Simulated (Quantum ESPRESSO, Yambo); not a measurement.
Related calculations, starting from SnSe2 (P-3m1).

```xyz
3
Lattice="3.8110 0.0000 0.0000 -1.9055 3.3004 0.0000 0.0000 0.0000 6.1360" Properties=species:S:1:pos:R:3 pbc="T T T"
Sn    0.0000    0.0000    0.0000
Se    0.0000    2.2003    1.5279
Se    1.9055    1.1001    4.6081
```

The cell and positions come from the Crystallography Open Database and are kept as given unless a step says otherwise.

Gaps on the mesh. One mesh (6×6×4), Godby-Needs plasmon pole, 87 bands in every cell; hydrostatic strain per length. Fractional positions are the same in all cells, though this structure has free coordinates, so these are clamped-ion slopes. Program: Yambo 5.3.0.

| run | strain (%) | PBE gap (eV) | G0W0 gap (eV) |
| --- | --- | --- | --- |
| -2 % | -2 | 0.864 | 1.505 |
| +0 % | 0 | 0.820 | 1.430 |
| +1 % | 1 | 0.797 | 1.390 |
| +2 % | 2 | 0.771 | 1.348 |

Question: Fit the last column against the strain by a parabola and predict the withheld run, -1 % (strain = -1). How good is the prediction?

A parabola y = a + b x + c x² by least squares on 4 rows; the slopes between neighbouring rows, -0.0371, -0.0404 and -0.0414 eV per %, show how far the series bends.

G0W0: 1.430 −0.0391 x −0.00090 x² eV, with an r.m.s. residual of 0.000 eV. It predicts 1.468 eV; the run gave 1.469 eV, a miss of +0.001 eV, 1 % of the range of the series. The prediction is good.

At zero strain the slopes are −23 (PBE) and −39 (G0W0) meV per %. A change of 1 % in length is 3 % in volume, so the volume deformation potential of this gap is -1.30 eV in G0W0.

Limits: not at the basis limit; no spin-orbit coupling; coarse k mesh.

Measured cost of this study's runs, whether or not they are used above (PBE, SnSe2, 3 atoms, k-mesh 6×6×4, cutoff 104 Ry), all on 4 MPI ranks of Arm Neoverse V2, shared host:

| program | run | bands | runs | wall time |
| --- | --- | --- | --- | --- |
| Quantum ESPRESSO's pw.x | SCF | – | 5 | 29 to 32 s each |
| Quantum ESPRESSO's pw.x | states at fixed density | 87 | 5 | 26 to 29 s each |

Each time is that of one step. Some steps read the files of earlier runs, which need not all be listed here.

[Paths, hosts, dates, memory and timing lines, banners, echoed tables and standing remarks are left out of the program output.]

[Logs are printed without paths, hosts, clocks, repeated set-up lines and the standing remarks that a program may print on its own settings, such as how far it seeks lower states.]

[Runs of the session that timed out or met a known fault of the program may be left out.]

[Hosts, paths, dates, database ids (printed as entryN), source tags and the programs' standing remarks are cut or masked in the printed files.]

[This study's Quantum ESPRESSO runs used version 7.5.]
